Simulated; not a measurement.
## Magnetic state of GaCo from several starts

Wanted: the moments of GaCo and the energy of each order that was tried.

Main program and level: unnamed code; PBEsol; plane-wave spin-polarised DFT, collinear, PAW, self-consistent single point; PAW set soft_1.

**1. Set-up**

Symmetry: Pm-3m, No. 221, cubic system. The conventional cell has a = 2.878 Å, b = 2.878 Å, c = 2.878 Å, α = 90.00°, β = 90.00°, γ = 90.00°. Nearest to Ga lie 8 Co at 2.49 Å. Nearest to Co lie 8 Ga at 2.49 Å. Farther neighbours are not listed.

Coordinates:

```cif
data_structure
_symmetry_space_group_name_H-M 'P 1'
_symmetry_Int_Tables_number 1
_cell_length_a 2.8780
_cell_length_b 2.8780
_cell_length_c 2.8780
_cell_angle_alpha 90.000
_cell_angle_beta 90.000
_cell_angle_gamma 90.000
_cell_volume 23.84
loop_
_atom_site_label
_atom_site_type_symbol
_atom_site_fract_x
_atom_site_fract_y
_atom_site_fract_z
_atom_site_occupancy
Ga1 Ga 0.50000 0.50000 0.50000 1
Co2 Co 0.00000 0.00000 0.00000 1
```

**2. Start 1: ferro +**

The first start has every moment pointing the same way.

The input, input.yaml:

```yaml
crystal:
  lattice:
    - [2.878, 0.0, 0.0]
    - [0.0, 2.878, 0.0]
    - [0.0, 0.0, 2.878]
  atoms:
    - { symbol: Ga, position: [0.5, 0.5, 0.5] }
    - { symbol: Co, position: [0.0, 0.0, 0.0], spin: 2.0 }
magnetization:
  spin_polarized: true
kpoints:
  mp_grid: { grid: [14, 14, 14] }
hamiltonian:
  xc: pbesol
  pseudopotentials: { kind: paw, paw: { folder: soft_1 }, xc_functional: pbe }
scf:
  occupations: { method: fermi_dirac, width: 0.1 }
  lower_state_search: "off"
checkpoint:
  write: ground.run
  compress: false
  write_wavefunctions: false
  write_every: 100000
output:
  write_density: true
  write_potential: true
  elf: true
  volumetric_format: npy
```

The run is started by

```bash
dft run input.yaml --threads 4 --pin off --max-ram 8192MiB --backend cpu --events-out ev --progress --plain --runs-dir out
```

Numbers of over 12 decimals in the logs are rounded to 6 here.

Output:

```text
Engine: dft, x86_64-unknown-linux-gnu
Pseudopotentials: kind: paw
Pseudopotential: Ga, paw, valence charge 13, recommended cutoff 420 eV (normal), soft_1/Ga.paw
Pseudopotential: Co, paw, valence charge 17, recommended cutoff 420 eV (normal), soft_1/Co.paw
Functional definition: PBEsol
  exchange = pbesol_x
  correlation = pbesol_c
Crystal: 2 atoms, lattice volume = 23.838 Å³
Basis set: ecut = 420 eV, 461 PW (Γ)
Bands: 20, of which v1, the nominal top of the filled ones, is band 15 counted from 1 (14 counted from 0)
Symmetry: 48 space group operations
Space group: Pm-3m (ITA 221), of the structure as read, at distance tolerance 2.9e-5 Å
Magnetic group: BNS 221.92 (UNI 1594), of the structure as read, at distance tolerance 2.9e-5 Å
k-points: 120 of 2744
Non-local potential: Ga, projectors of the file, l = 0: 2, l = 1: 2, l = 2: 3, l = 3: 1
Non-local potential: Co, projectors of the file, l = 0: 3, l = 1: 2, l = 2: 3, l = 3: 1
PAW form: soft (Blöchl's): semilocal exchange-correlation on the pseudo side does not see the compensation charge
PAW frozen core: Ga, regenerated for the run's functional, and the local potential with it (the file was generated under x = pbe(κ = 0.804, μ = 0.219515), c = pbe(β = 0.066725))
PAW frozen core: Co, regenerated for the run's functional, and the local potential with it (the file was generated under x = pbe(κ = 0.804, μ = 0.219515), c = pbe(β = 0.066725))
PAW one-centre angular grid: Ga, 590 points (default); XC on 64 Gauss nodes
PAW one-centre angular grid: Co, 590 points (default); XC on 64 Gauss nodes
Initial density: superposition of atomic densities (chi_scale 0.1, normalization cell)
Starting moments: Σ|m| = 2 μB on 1 of 2 sites
Initial wavefunctions: pseudopotential atomic-orbital guess
Functional: x = pbesol(κ = 0.804, μ = 0.123457), c = pbesol(β = 0.046)
SCF iter   1: F=—  HF=-8837.025632 eV  |F-HF|=—  |Δ(HF+E_count)|=         —  Δρ=1.52e-1 (↑3.92e-2 ↓1.52e-1)  dr2=3.86e0  dr2_m=1.72e0  M=0.768 μB ∫|m|=0.969 μB  β_m=0.30  ethr=3.10e-3  ⟨swp⟩=5.4  Hψ=19875  notcnv=0
preconditioner: auto → none  [metal: Δε(μ)=0.011 eV  Ē_g=14.334 eV  σ=0.100 eV  W_gap=0.03  n_scr=6 (ndim 8)  ℏωp=35.7 eV  f_vac=0.000  D(μ)=1.51/eV (n_scr^D=18)  sad-step TF]
SCF iter   2: F=—  HF=-8836.798339 eV  |F-HF|=—  |Δ(HF+E_count)|=   2.27e-1  Δρ=6.63e-2 (↑6.32e-2 ↓6.63e-2)  dr2=3.70e-1  dr2_m=8.33e-1  M=0.776 μB ∫|m|=0.989 μB  β_m=0.30  ethr=3.10e-3  ⟨swp⟩=3.1  Hψ=9892  notcnv=0  defer=47
SCF iter   3: F=—  HF=-8836.745914 eV  |F-HF|=—  |Δ(HF+E_count)|=   5.24e-2  Δρ=6.31e-2 (↑4.52e-2 ↓6.31e-2)  dr2=2.22e-1  dr2_m=6.01e-1  M=0.683 μB ∫|m|=0.898 μB  β_m=0.30  ethr=1.23e-3  ⟨swp⟩=2.7  Hψ=8299  notcnv=0  defer=43
SCF iter   4: F=—  HF=-8836.733877 eV  |F-HF|=—  |Δ(HF+E_count)|=   1.20e-2  Δρ=4.38e-2 (↑4.38e-2 ↓4.11e-2)  dr2=4.59e-3  dr2_m=3.90e-1  M=0.632 μB ∫|m|=0.846 μB  β_m=0.30  ethr=7.40e-4  ⟨swp⟩=2.2  Hψ=7378  notcnv=0  defer=43
SCF iter   5: F=—  HF=-8836.769208 eV  |F-HF|=—  |Δ(HF+E_count)|=   3.53e-2  Δρ=3.84e-2 (↑3.84e-2 ↓3.59e-2)  dr2=1.72e-3  dr2_m=3.01e-1  M=0.562 μB ∫|m|=0.772 μB  β_m=0.30  ethr=1.53e-5  ⟨swp⟩=2.0  Hψ=9873  notcnv=0  defer=40
SCF iter   6: F=—  HF=-8836.794912 eV  |F-HF|=—  |Δ(HF+E_count)|=   2.57e-2  Δρ=3.41e-2 (↑3.41e-2 ↓3.13e-2)  dr2=1.98e-3  dr2_m=2.33e-1  M=0.501 μB ∫|m|=0.705 μB  β_m=0.30  ethr=5.72e-6  ⟨swp⟩=2.4  Hψ=8677  notcnv=0  defer=40
SCF iter   7: F=—  HF=-8836.810729 eV  |F-HF|=—  |Δ(HF+E_count)|=   1.58e-2  Δρ=2.87e-2 (↑2.85e-2 ↓2.87e-2)  dr2=3.24e-5  dr2_m=1.79e-1  M=0.450 μB ∫|m|=0.647 μB  β_m=0.30  ethr=5.72e-6  ⟨swp⟩=2.2  Hψ=8164  notcnv=0  defer=40
SCF iter   8: F=—  HF=-8836.823300 eV  |F-HF|=—  |Δ(HF+E_count)|=   1.26e-2  Δρ=2.55e-2 (↑2.47e-2 ↓2.55e-2)  dr2=1.65e-4  dr2_m=1.38e-1  M=0.408 μB ∫|m|=0.594 μB  β_m=0.30  ethr=1.08e-7  ⟨swp⟩=2.7  Hψ=9232  notcnv=0  defer=39
Mixer restart at iter 8: flushing history
spin-set hold released at iteration 8 (site moments contracting): the magnetisation degrees of freedom join the quasi-Newton model from the next iteration; the mixer history was flushed
SCF iter   9: F=—  HF=-8836.832368 eV  |F-HF|=—  |Δ(HF+E_count)|=   9.07e-3  Δρ=2.21e-2 (↑2.21e-2 ↓2.15e-2)  dr2=7.60e-5  dr2_m=1.04e-1  M=0.375 μB ∫|m|=0.549 μB  β_m=0.34  ethr=1.08e-7  ⟨swp⟩=2.4  Hψ=8690  notcnv=0  defer=39
[...]
SCF iter  14: F=—  HF=-8836.865373 eV  |F-HF|=—  |Δ(HF+E_count)|=   5.81e-4  Δρ=5.28e-4 (↑2.20e-4 ↓5.28e-4)  dr2=2.62e-5  dr2_m=2.76e-5  M=0.026 μB ∫|m|=0.032 μB  β_m=0.96  ethr=1.08e-7  ⟨swp⟩=2.7  Hψ=8827  notcnv=0  defer=29
SCF iter  15: F=—  HF=-8836.865425 eV  |F-HF|=—  |Δ(HF+E_count)|=   5.27e-5  Δρ=1.71e-4 (↑1.68e-4 ↓1.71e-4)  dr2=8.59e-6  dr2_m=2.76e-6  M=0.008 μB ∫|m|=0.010 μB  β_m=0.72  ethr=8.74e-8  ⟨swp⟩=2.0  Hψ=8275  notcnv=0  defer=29
SCF iter  16: F=—  HF=-8836.865422 eV  |F-HF|=—  |Δ(HF+E_count)|=   3.35e-6  Δρ=3.53e-5 (↑3.53e-5 ↓2.91e-5)  dr2=3.89e-7  dr2_m=9.87e-8  M=0.000 μB ∫|m|=0.000 μB  β_m=0.86  ethr=2.86e-8  ⟨swp⟩=2.0  Hψ=7860  notcnv=0  defer=29
iter 17 did not close the SCF: its close was put off for a magnetic moment that had not settled (scf_convergence_deferred on its scf_iter line)
SCF iter  17: F=-8836.865422 eV  HF=-8836.865422 eV  |F-HF|=3.80e-8  |Δ(HF+E_count)|=   1.19e-7  Δρ=2.05e-5 (↑3.92e-6 ↓2.05e-5)  dr2=4.64e-8  dr2_m=3.13e-8  M=-0.001 μB ∫|m|=0.001 μB  β_m=0.93  ethr=3.33e-10  ⟨swp⟩=2.0  Hψ=14740  notcnv=0
iter 18 did not close the SCF: its close was put off for a magnetic moment that had not settled (scf_convergence_deferred on its scf_iter line)
SCF iter  18: F=-8836.865422 eV  HF=-8836.865422 eV  |F-HF|=1.15e-10  |Δ(HF+E_count)|=   3.25e-8  Δρ=4.56e-6 (↑4.56e-6 ↓2.90e-6)  dr2=4.76e-10  dr2_m=3.01e-9  M=-0.000 μB ∫|m|=0.000 μB  β_m=0.95  ethr=1.55e-10  ⟨swp⟩=1.1  Hψ=12849  notcnv=0
iter 19 did not close the SCF: its close was put off for a magnetic moment that had not settled (scf_convergence_deferred on its scf_iter line)
SCF iter  19: F=-8836.865422 eV  HF=-8836.865422 eV  |F-HF|=5.46e-12  |Δ(HF+E_count)|=   4.93e-9  Δρ=5.39e-7 (↑4.97e-7 ↓5.39e-7)  dr2=3.86e-12  dr2_m=5.75e-11  M=-0.000 μB ∫|m|=0.000 μB  β_m=0.89  ethr=1.59e-12  ⟨swp⟩=1.3  Hψ=14658  notcnv=0
SCF iter  20: F=-8836.865422 eV  HF=-8836.865422 eV  |F-HF|=5.46e-12  |Δ(HF+E_count)|=  7.09e-11  Δρ=1.29e-7 (↑1.29e-7 ↓7.39e-8)  dr2=6.00e-12  dr2_m=1.75e-13  M=-0.000 μB ∫|m|=0.000 μB  ethr=1.00e-12  ⟨swp⟩=1.0  Hψ=11641  notcnv=0
the search or the solves at the SCF's close seem to have found levels that the self-consistency loop had missed (the run counts 2). By its estimate they hold under 1e-12 electrons; where the run keeps them, the occupations were computed again with them
WARN: the starting moments were not kept: the SCF closed with an absolute magnetisation of 1.3e-6 μB, where they sum to 2 μB in size (1 site). That is at most 0.1 of that sum. Measured as dr2_m measures the in/out step, that magnetisation stands 3.7e-12 eV from none, at or under the dr2_threshold of 1.0e-7 eV: it is no larger than a step whose dr2_m would equal this threshold. The system may hold no moment; this SCF  [...]
SCF 1 converged in 20 iterations: F = -8836.865422 eV  dr2 = 6.00e-12
  greatest PAW one-centre occupation: 1.001 electrons in one spin orbital (limit 2), on the Co atom at site 1 (counted from 0), in its partial waves of l = 1
SCF converged after 20 iterations
Magnetization: -0.0000 μB (15.0000 up, 15.0000 down)
Absolute magnetization: 0.0000 μB (∫|ρ↑−ρ↓|, with the PAW one-centre terms)
Spin contamination: 0.0000 ħ² per cell (⟨S²⟩ above its minimum at these occupations)
Per-site moments (μB) at R_I (Å): [(7.27074709174938e-8, 1.028124), (-1.1871842465285956e-6, 1.028124)]
Free energy (F): -8836.865422 eV
Harris-Foulkes:  -8836.865422 eV  (|F-HF|=5.46e-12)
Internal energy: -8836.824708 eV  (E = F + TS)
E sigma→0 (E₀):  -8836.845065 eV
Entropy (-TS):   -0.040714 eV (-20.357 meV/atom)
Fermi energy:    16.682065 eV
--- Per-component energies (eV) ---
  E_band       = -220.112198
  E_kinetic    = 409.944861
  E_local      = -3783.828628  (includes V_loc(G=0)·N_el)
  E_nonlocal   = 350.767081
  E_hartree    = 1977.262014
  E_xc         = -155.745274
  E_vxc        = -176.186748  (∫ρ·V_xc dr)
  E_paw        = -3498.659561  (= ΣΔE_a)
  E_vpaw       = -975.332427  (= ΣTr[D̂ρ^β])
  E_aug_tail   = -0.000193  (compensation charges beyond the density's cutoff)
  E_ewald      = -4137.616408
  E_core_change = 1.051399  (= ΣΔE_core)
  E_smearing   = -0.040714  (= −TS)
  E_closure    = 0.000000  (closes the sum)
  Σ components = -8836.865422   (vs F -8836.865422, Δ=0.00e0)
--- Band table (eV; the first three rows and the last of 240) ---
  k-point 0 ↑: bands = [... 11 lower, 14.1480, 16.0040, 16.0040, 16.0040, 21.8714, 21.8714, 21.8714, 27.7163, ... 1 higher]
  k-point 1 ↑: bands = [... 11 lower, 14.1587, 15.9373, 15.9373, 16.0043, 21.1283, 22.0442, 22.0442, 27.7329, ... 1 higher]
  k-point 2 ↑: bands = [... 11 lower, 14.1889, 15.7630, 15.7630, 16.0051, 19.6583, 22.5365, 22.5365, 27.7828, ... 1 higher]
  k-point 119 ↓: bands = [... 11 lower, 12.6105, 16.5096, 16.5096, 17.3435, 20.5266, 20.5266, 20.5266, 21.5204, ... 1 higher]
```

The job ended after 9.1 s (4 threads of Intel Xeon at 2.50GHz (Skylake/Cascade Lake), shared host; peak memory 0.4 GiB).

Reading the cycles: dr2 is the Hartree energy of the density residual (eV), the measure of convergence; HF is the Harris–Foulkes estimate of the energy, which meets the free energy F at convergence.

The site moment vanishes on all atoms.

The run ends non-magnetic by the rule used here (no moment over 0.15 μB; the largest is 0.000).

Valence density in the ac plane at fractional y = 0.000, with atoms of Co within 0.2 Å of it. It is the smooth field of the valence electrons, not physical close to the nuclei.

Ten steps, logarithmic in the rise over the least value, from '_' (0 e/Å³) to '@' (54 e/Å³):
```
@@%%**==::____________::==**%%
##**++--..____________..--++**
====--..________________..--==
::::..____________________..::
______________________________
______________________________
______________________________
______________________________
______________________________
______________________________
::::..____________________..::
====--..________________..--==
##**++--..____________..--++**
@@%%**==::____________::==**%%
@@@@##==::____________::==##@@
```
Columns run along a (2.9 Å), rows up along c (2.9 Å). Atoms in or near the plane, at fractional coordinates: Co at (0.00, 0.00).

ELF in the ac plane at fractional y = 0.000, with atoms of Co within 0.2 Å of it. It is the smooth field of the valence electrons, not physical close to the nuclei.

Values, 15 rows by 15 columns:
```
0.73 0.65 0.47 0.30 0.19 0.15 0.21 0.32 0.32 0.21 0.15 0.19 0.30 0.47 0.65
0.52 0.47 0.38 0.27 0.19 0.16 0.24 0.33 0.33 0.24 0.16 0.19 0.27 0.38 0.47
0.31 0.30 0.27 0.22 0.18 0.19 0.28 0.34 0.34 0.28 0.19 0.18 0.22 0.27 0.30
0.19 0.19 0.19 0.18 0.19 0.24 0.31 0.35 0.35 0.31 0.24 0.19 0.18 0.19 0.19
0.15 0.15 0.16 0.19 0.24 0.30 0.34 0.35 0.35 0.34 0.30 0.24 0.19 0.16 0.15
0.20 0.21 0.24 0.28 0.31 0.34 0.35 0.36 0.36 0.35 0.34 0.31 0.28 0.24 0.21
0.32 0.32 0.33 0.34 0.35 0.35 0.36 0.34 0.34 0.36 0.35 0.35 0.34 0.33 0.32
0.32 0.32 0.33 0.34 0.35 0.35 0.36 0.34 0.34 0.36 0.35 0.35 0.34 0.33 0.32
0.20 0.21 0.24 0.28 0.31 0.34 0.35 0.36 0.36 0.35 0.34 0.31 0.28 0.24 0.21
0.15 0.15 0.16 0.19 0.24 0.30 0.34 0.35 0.35 0.34 0.30 0.24 0.19 0.16 0.15
0.19 0.19 0.19 0.18 0.19 0.24 0.31 0.35 0.35 0.31 0.24 0.19 0.18 0.19 0.19
0.31 0.30 0.27 0.22 0.18 0.19 0.28 0.34 0.34 0.28 0.19 0.18 0.22 0.27 0.30
0.52 0.47 0.38 0.27 0.19 0.16 0.24 0.33 0.33 0.24 0.16 0.19 0.27 0.38 0.47
0.73 0.65 0.47 0.30 0.19 0.15 0.21 0.32 0.32 0.21 0.15 0.19 0.30 0.47 0.65
0.81 0.73 0.52 0.31 0.19 0.15 0.20 0.32 0.32 0.20 0.15 0.19 0.31 0.52 0.73
```
Columns run along a (2.9 Å), rows up along c (2.9 Å). Atoms in or near the plane, at fractional coordinates: Co at (0.00, 0.00).

**3. Run 2 (antiferro q=(1/2,1/2,1/2) +−)**

Wavevectors q are in fractions of the reciprocal vectors of the first cell as typed.

Opposed moments come next; the k mesh has the same density, so that energies compare.

The cell is doubled to 4 atoms to hold this order.

input.yaml, the sections that differ from step 2:

```yaml
crystal:
  lattice:
    - [5.756, 0.0, 0.0]
    - [2.878, 2.878, 0.0]
    - [2.878, 0.0, 2.878]
  atoms:
    - { symbol: Ga, position: [0.75, 0.5, 0.5] }
    - { symbol: Ga, position: [0.25, 0.5, 0.5] }
    - { symbol: Co, position: [0.0, 0.0, 0.0], spin: 2.0 }
    - { symbol: Co, position: [0.5, 0.0, 0.0], spin: -2.0 }
kpoints:
  mp_grid: { grid: [7, 14, 14] }
# magnetization, hamiltonian, scf, checkpoint: as in step 2
# output: removed
```

Output:

```text
[...]
Crystal: 4 atoms, lattice volume = 47.676 Å³
Basis set: ecut = 420 eV, 941 PW (Γ)
Bands: 39, of which v1, the nominal top of the filled ones, is band 30 counted from 1 (29 counted from 0)
Symmetry: 48 space group operations
[...]
k-points: 60 of 1372
[...]
Starting moments: Σ|m| = 4 μB on 2 of 4 sites
Starting magnetic order: antiferromagnet; a translation exchanges its spin sublattices: spin-degenerate at every k-point
[...]
SCF iter   1: F=—  HF=-17674.048478 eV  |F-HF|=—  |Δ(HF+E_count)|=         —  Δρ=1.16e-1 (↑1.16e-1 ↓1.16e-1)  dr2=7.94e0  dr2_m=3.83e0  M=0.000 μB ∫|m|=1.689 μB  β_m=0.30  ethr=3.10e-3  ⟨swp⟩=4.9  Hψ=8035  notcnv=0  defer=10
[...]
spin=Collinear: Kerker preconditioning applied to the charge; magnetization (m = ρ↑ − ρ↓) channel mixes plain (no charge-response kernel on spin).
SCF iter   2: F=—  HF=-17673.578018 eV  |F-HF|=—  |Δ(HF+E_count)|=   4.70e-1  Δρ=7.22e-2 (↑7.22e-2 ↓7.22e-2)  dr2=7.20e-1  dr2_m=2.10e0  M=0.000 μB ∫|m|=1.654 μB  β_m=0.30  ethr=3.10e-3  ⟨swp⟩=3.7  Hψ=4885  notcnv=0  defer=126
[...]
SCF iter  17: F=-17673.730846 eV  HF=-17673.730846 eV  |F-HF|=5.09e-11  |Δ(HF+E_count)|=   1.86e-9  Δρ=3.18e-7 (↑3.18e-7 ↓3.18e-7)  dr2=4.47e-11  dr2_m=2.39e-11  M=0.000 μB ∫|m|=0.000 μB  ethr=7.50e-12  ⟨swp⟩=1.4  Hψ=6469  notcnv=0
[...]
SCF 1 converged in 17 iterations: F = -17673.730846 eV  dr2 = 4.47e-11
[...]
SCF converged after 17 iterations
Magnetization: 0.0000 μB (30.0000 up, 30.0000 down)
Absolute magnetization: 0.0000 μB (∫|ρ↑−ρ↓|, with the PAW one-centre terms)
[...]
Per-site moments (μB) at R_I (Å): [(-5.834113381241549e-18, 1.028124), (5.834113381241565e-18, 1.028124), (4.140268797820118e-6, 1.028124), (-4.140268797820118e-6, 1.028124)]
Free energy (F): -17673.730846 eV
[...]
Internal energy: -17673.649418 eV  (E = F + TS)
E sigma→0 (E₀):  -17673.690132 eV
Entropy (-TS):   -0.081428 eV (-20.357 meV/atom)
Fermi energy:    16.682068 eV
[...]
```

The job ended after 6.9 s (4 threads; peak memory 0.48 GiB).

The site moment vanishes on all atoms.

The run ends non-magnetic by the rule used here (no moment over 0.15 μB; the largest is 0.000).

**4. Outcome**

| Quantity | Value |
| --- | --- |
| lowest state found | non-magnetic |
| starts that kept a moment | 0 of 2 |

In words: None of the 2 starts keeps a moment, so these runs find no magnetism at this level; orders in larger cells may still exist. The runs' energies spread over under 0.001 meV an atom.

What this leaves open: Only free energies at a smearing of 0.1 eV are compared; with states at the Fermi level the differences shift at zero width. Only 1 distinct end states were reached, which is no proof of the ground state: further patterns and wavevectors are not in the ranking. The cell is a database entry; whether it is the phase that this substance takes at low temperature was not checked, so the results belong to this structure alone. The program's own search for lower states was off in the run that this rests on.

[Logs and program files are shortened in this print: banners, set-up blocks, solver, clock and traceback lines can be left out without a mark of their own.]

[Logs are printed without paths, hosts, clocks, repeated set-up lines and the standing remarks that a program may print on its own settings, such as how far it seeks lower states.]

[Hosts, paths, dates, database ids (printed as entryN), source tags and the programs' standing remarks are cut or masked in the printed files.]

[Where a cell is said to come from a database of computed structures, the database is the Materials Project.]
